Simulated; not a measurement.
Records of electronic-structure calculations.

**K4Ge23 (Pm-3n): relaxation for a chemical potential**

The cell holds 54 atoms: 8 K and 46 Ge. Its edges and angles: a = 10.874 Å, b = 10.874 Å, c = 10.874 Å, α = 90.0°, β = 90.0°, γ = 90.0°.

| Quantity | Value |
| --- | --- |
| method | plane-wave PAW DFT, PBEsol; relaxation of a reference phase for chemical potentials; PAW set soft_1 |
| program | unnamed code |
| settings | cutoff 420 eV, 4×4×4 k-mesh, smearing width 0.05 eV, PAW set soft 1 |
| cost | 1 run, 3.6 min in all on 4 threads of Intel Xeon 6975P-C (Granite Rapids), shared host (the runs of this entry) |
| notes | The program’s warnings: slots ram shed. |
| formation energy from K (bcc) and Ge (diamond) | -0.095 eV/atom |
| volume per atom, start and end | 23.78 and 23.81 Å³ |
| cell vectors at the end, lengths | 10.874, 10.874, 10.874 Å |

The energy per atom is on the program's own zero and has a meaning only in differences between runs alike.

[Hosts, paths, dates, database ids (printed as entryN), source tags and the programs' standing remarks are cut or masked in the printed files.]
